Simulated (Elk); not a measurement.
# CaS (Oldhamite): optical spectra by all-electron TDDFT kernels and BSE, part 2 of 2

Wanted: ε₂ and ε(0) of CaS (Oldhamite) at five levels, with cost.

Elk 11.2.3 (patched build); PBE with a scissors shift, linear response and BSE, all-electron APW+lo. Known limits of the many-body steps: not at the basis limit; coarse k mesh; bindings not settled in the k mesh.

So far. Step 8 (Adiabatic LDA kernel): ε(0) = 4.60, tallest peak 6.79 at 8.52 eV. Step 10 (BSE): ε(0) = 4.05, tallest peak 7.64 at 3.71 eV; lowest state 3.571 eV.

The database entry behind the starting cell differs from later determinations by our own check (0.1 to 0.3 % short, probably kX units), so it need not match the best structure at ambient conditions.

## (11) BSE, triplet (no exchange term)

Level of this step: Bethe-Salpeter equation on PBE with a scissors shift, all-electron APW+lo (Elk).

Contents of elk.in:

```
tasks
  185
  186
  187

xctype
  20

rgkmax
  8.5

gmaxvr
  18.0

lmaxapw
  10

lmaxo
  8

nxlo
  2

lorbcnd
  .true.

autolinengy
  .true.

tshift
  .false.

ngridk
  4 4 4

vkloff
  0.05 0.15 0.25

nempty
  10

swidth
  0.00551

scissor
  0.03584

gmaxrf
  2.5

wplot
  262 100 0
  0.0 0.4826

optcomp
  1 1
  2 2
  3 3

nvbse
  3

ncbse
  3

hxbse
  .false.

sppath
  './'

avec
  -0.0000000000 5.3724913723 5.3724913723
  5.3724913723 -0.0000000000 5.3724913723
  5.3724913723 5.3724913723 -0.0000000000

atoms
  2
  'Ca.in'
  1
  0.0000000000 0.0000000000 0.0000000000
  'S.in'
  1
  0.5000000000 0.5000000000 0.5000000000
```

Run with:

```
$ OMP_NUM_THREADS=4 elk > log
```

Numbers of over 12 decimals in the logs are rounded to 6 here.

Log:

```text
┌─────────────────────────────────┐
│ Elk code version 11.2.3 started │
└─────────────────────────────────┘

Info(readinput): the functional depends on the density's gradient
 muffin-tin radial points multiplied by    2.00000
 (not where nrmtscf is given)

┌────────────────────┐
│ Current task : 185 │
└────────────────────┘

Info(writehmlbse): setting up BSE Hamiltonian matrix
Info(hmldbse): 1 of 64 k-points
Info(hmldbse): 2 of 64 k-points
[... further progress lines ...]

Info(writehmlbse): BSE Hamiltonian matrix written to HMLBSE.OUT

┌────────────────────┐
│ Current task : 186 │
└────────────────────┘
Info(writeevbse): diagonalising the BSE Hamiltonian matrix

Info(writeevbse):
 BSE eigenvectors and eigenvalues written to EVBSE.OUT
 BSE eigenvalues written to EIGVAL_BSE.OUT

┌────────────────────┐
│ Current task : 187 │
└────────────────────┘

Info(dielectric_bse):
 dielectric tensor written to EPSILON_BSE_ij.OUT
 for components
  i = 1, j = 1
  i = 2, j = 2
  i = 3, j = 3

┌──────────────────┐
│ Elk code stopped │
└──────────────────┘
```

It took 30 s on 4 threads of Arm Neoverse V1, shared host; peak memory 0.14 GiB.

The lowest triplet lies at 3.528 eV; without spin-orbit coupling triplets are dark, so no spectrum is read.

## (12) BSE, no direct term

elk.in: that of step 11 with these lines changed.

```diff
@@ -65,3 +65,3 @@
 
-hxbse
+hdbse
   .false.
```

Run with:

```
$ OMP_NUM_THREADS=4 elk > log
```

Log:

```text
┌─────────────────────────────────┐
│ Elk code version 11.2.3 started │
└─────────────────────────────────┘

Info(readinput): the functional depends on the density's gradient
 muffin-tin radial points multiplied by    2.00000
 (not where nrmtscf is given)

┌────────────────────┐
│ Current task : 185 │
└────────────────────┘

Info(writehmlbse): setting up BSE Hamiltonian matrix
Info(hmlxbse): 1 of 64 k-points
Info(hmlxbse): 2 of 64 k-points
[... further progress lines ...]

Info(writehmlbse): BSE Hamiltonian matrix written to HMLBSE.OUT

┌────────────────────┐
│ Current task : 186 │
└────────────────────┘
Info(writeevbse): diagonalising the BSE Hamiltonian matrix

Info(writeevbse):
 BSE eigenvectors and eigenvalues written to EVBSE.OUT
 BSE eigenvalues written to EIGVAL_BSE.OUT

┌────────────────────┐
│ Current task : 187 │
└────────────────────┘

Info(dielectric_bse):
 dielectric tensor written to EPSILON_BSE_ij.OUT
 for components
  i = 1, j = 1
  i = 2, j = 2
  i = 3, j = 3

┌──────────────────┐
│ Elk code stopped │
└──────────────────┘
```

Elapsed: 11 s, on 4 threads; peak memory 0.14 GiB; 54 s of CPU time.

ε(0) = 3.43, tallest peak 6.41 at 6.92 eV; lowest state 4.186 eV.

## (13) BSE, fewer transitions

elk.in: that of step 12 with these lines changed.

```diff
@@ -60,9 +60,6 @@
 nvbse
-  3
+  2
 
 ncbse
-  3
-
-hdbse
-  .false.
+  2
```

Run with:

```
$ OMP_NUM_THREADS=4 elk > log
```

Log:

```text
┌─────────────────────────────────┐
│ Elk code version 11.2.3 started │
└─────────────────────────────────┘

Info(readinput): the functional depends on the density's gradient
 muffin-tin radial points multiplied by    2.00000
 (not where nrmtscf is given)

┌────────────────────┐
│ Current task : 185 │
└────────────────────┘

Info(writehmlbse): setting up BSE Hamiltonian matrix
Info(hmlxbse): 1 of 64 k-points
Info(hmlxbse): 2 of 64 k-points
[... further progress lines ...]

Info(writehmlbse): BSE Hamiltonian matrix written to HMLBSE.OUT

┌────────────────────┐
│ Current task : 186 │
└────────────────────┘
Info(writeevbse): diagonalising the BSE Hamiltonian matrix

Info(writeevbse):
 BSE eigenvectors and eigenvalues written to EVBSE.OUT
 BSE eigenvalues written to EIGVAL_BSE.OUT

┌────────────────────┐
│ Current task : 187 │
└────────────────────┘

Info(dielectric_bse):
 dielectric tensor written to EPSILON_BSE_ij.OUT
 for components
  i = 1, j = 1
  i = 2, j = 2
  i = 3, j = 3

┌──────────────────┐
│ Elk code stopped │
└──────────────────┘
```

Run time: 29 s. Hardware: 4 threads; peak memory 0.13 GiB; 2 min of CPU time.

ε(0) = 3.33, tallest peak 7.03 at 3.71 eV; lowest state 3.577 eV.

## (14) BSE, beyond Tamm-Dancoff

elk.in: that of step 13 with these lines changed.

```diff
@@ -60,6 +60,9 @@
 nvbse
-  2
+  3
 
 ncbse
-  2
+  3
+
+bsefull
+  .true.
```

Run with:

```
$ OMP_NUM_THREADS=4 elk > log
```

Log:

```text
┌─────────────────────────────────┐
│ Elk code version 11.2.3 started │
└─────────────────────────────────┘

Info(readinput): the functional depends on the density's gradient
 muffin-tin radial points multiplied by    2.00000
 (not where nrmtscf is given)

┌────────────────────┐
│ Current task : 185 │
└────────────────────┘

Info(writehmlbse): setting up BSE Hamiltonian matrix
Info(hmlxbse): 1 of 64 k-points
Info(hmlxbse): 2 of 64 k-points
[... further progress lines ...]

Info(writehmlbse): BSE Hamiltonian matrix written to HMLBSE.OUT

┌────────────────────┐
│ Current task : 186 │
└────────────────────┘
Info(writeevbse): diagonalising the BSE Hamiltonian matrix

Info(writeevbse):
 BSE eigenvectors and eigenvalues written to EVBSE.OUT
 BSE eigenvalues written to EIGVAL_BSE.OUT

┌────────────────────┐
│ Current task : 187 │
└────────────────────┘

Info(dielectric_bse):
 dielectric tensor written to EPSILON_BSE_ij.OUT
 for components
  i = 1, j = 1
  i = 2, j = 2
  i = 3, j = 3

┌──────────────────┐
│ Elk code stopped │
└──────────────────┘
```

Run time: 66 s. Hardware: 4 threads; peak memory 0.17 GiB.

ε(0) = 4.06, tallest peak 7.71 at 3.71 eV; lowest state 3.570 eV.

## (15) BSE, a keyword of another program

elk.in: that of step 14 with these lines changed.

```diff
@@ -65,4 +65,4 @@
 
-bsefull
-  .true.
+nbandso
+  4
```

Run with:

```
$ OMP_NUM_THREADS=4 elk > log
```

Log:

```text
┌─────────────────────────────────┐
│ Elk code version 11.2.3 started │
└─────────────────────────────────┘

Error(readinput): invalid block name : nbandso
```

Elapsed: 0.01 s, on 4 threads; peak memory 0.05 GiB.

The run stopped with an error after 0.01 s.

The program's words: Error(readinput): invalid block name : nbandso

The fault put into this input: a keyword that this program doesn't know.

## (16) The spectra together

All on the shifted 4×4×4 mesh, broadened by 0.15 eV. Times are wall times on 4 threads of Arm Neoverse V1, shared host, good to a factor of about two. BSE times leave out the screening step.

```csv
level,ε(0),tallest peak (eV),height,lowest state (eV),binding (eV),time
independent particles,5.02,6.87,7.64,-,-,1.5 s
RPA with local fields,4.44,8.52,6.60,-,-,3.4 s
bootstrap kernel,5.03,5.71,8.01,-,-,3.5 s
adiabatic LDA kernel,4.60,8.52,6.79,-,-,5.1 s
BSE,4.05,3.71,7.64,3.571,0.606,39 s
"BSE, triplet (no exchange term)",-,-,-,3.528,0.649,30 s
"BSE, no direct term",3.43,6.92,6.41,4.186,-0.009,11 s
"BSE, fewer transitions",3.33,3.71,7.03,3.577,0.599,29 s
"BSE, beyond Tamm-Dancoff",4.06,3.71,7.71,3.570,0.606,66 s
```

## (17) What came out

| Item | Value |
| --- | --- |
| PBE gap | 2.35 eV |
| TB09 gap | 3.41 eV (loop not fully converged; the shift rests on it) |
| lowest exciton, BSE | 3.57 eV (not settled in the k mesh) |
| kernel nearest to BSE | bootstrap kernel |

What this shows: Judged by the weight under ε₂ up to 1 eV above the direct gap, bootstrap kernel comes nearest to BSE (61 % of it); the others hold 48 % (independent particles), 39 % (adiabatic LDA kernel) and 36 % (RPA with local fields). BSE puts the lowest exciton at 3.57 eV, 0.61 eV under the least direct gap on this mesh; one mesh cell's Coulomb term is 0.64 eV, so the binding is not shown settled. Local fields lower ε(0) from 5.02 to 4.44. BSE gives 4.05 from its narrow window of bands, against 3.43 without the direct term. No kernel puts its tallest peak under the direct gap; smaller peaks under it are not judged by this test. The variant «triplet (no exchange term)» moves the lowest state by −0.043 eV. The variant «no direct term» moves the lowest state by +0.615 eV. The variant «fewer transitions» moves the lowest state by +0.007 eV. The variant «beyond Tamm-Dancoff» moves the lowest state by under 1 meV. The mesh is coarse, so peak shapes are jagged and only trends between levels carry over. The shifted mesh breaks the symmetry, so axes that should agree can differ.

[Paths, hosts, dates, memory and timing lines, banners, echoed tables and standing remarks are left out of the program output.]

[Logs are printed without paths, hosts, clocks, repeated set-up lines and the standing remarks that a program may print on its own settings, such as how far it seeks lower states.]

[Runs of the session that timed out or met a known fault of the program may be left out.]

[Hosts, paths, dates, database ids (printed as entryN), source tags and the programs' standing remarks are cut or masked in the printed files.]
